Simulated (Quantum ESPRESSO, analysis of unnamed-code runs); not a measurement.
Entries from a set of simulations; values are calculated unless marked as measured.

**Migration in BaLiF3 (Pm-3m): V_Li hop (4.0 Å), charge −1 (Quantum ESPRESSO)**

The cell holds 39 atoms: 8 Ba, 7 Li and 24 F. Cell: a = 7.929 Å, b = 7.929 Å, c = 7.929 Å, α = 90.0°, β = 90.0°, γ = 90.0°. It derives from BaLiF3 (space group Pm-3m). Nearest the centre at fractional (0.000, 0.250, 0.250): F3 at 0.11 Å, Li2 at 1.99 Å, Ba6 at 2.75 Å, Ba11 at 2.75 Å, Ba1 at 2.75 Å, Ba16 at 2.75 Å, F23 at 2.81 Å, F24 at 2.82 Å. The cell carries charge −1.

- method: Quantum ESPRESSO plane-wave DFT, PBEsol, GBRV 1.5 PBEsol potentials; relaxation of all atoms of a defect supercell at fixed charge in a uniform background (and 1 further level or step)
- program: Quantum ESPRESSO 7.5
- settings of one run: twin task dn-0bf5a46b3696e931, cutoff 544.228 eV, 139 bands, valence Li: 3.0, F: 7.0, Ba: 10.0 e, potential kinds Li: us, F: us, Ba: us, k points zone centre
- cost: 4 runs, 29 min in all on 8 MPI ranks of Arm Neoverse V2, shared host (the runs of this entry)
- notes: The cell carries charge −1 in a uniform background. The program’s warnings: negative rho. Keep in mind: sampling at the zone centre alone can move energies of charged and open-shell states by tenths of an eV or more in cells of this size; periodic copies of the defect are only 7.9 Å apart; spin–orbit coupling, which can matter with heavy atoms, is left out.
- barrier forward: 3.19 eV (in doubt, see below)
- barrier backward: 3.19 eV
- end less start: 0.00 eV
- hop length: 3.97 Å
- band iterations, as the log counts them: 28

The top of the band lies 3.19 eV above the start and 3.19 eV above the end, which are alike in energy and neighbours. In at least one step between neighbouring images a covalent bond changes partner or an atom goes far. The images sample such a step coarsely, so the top may lie higher.

[Hosts, paths, dates, database ids (printed as entryN), source tags and the programs' standing remarks are cut or masked in the printed files.]
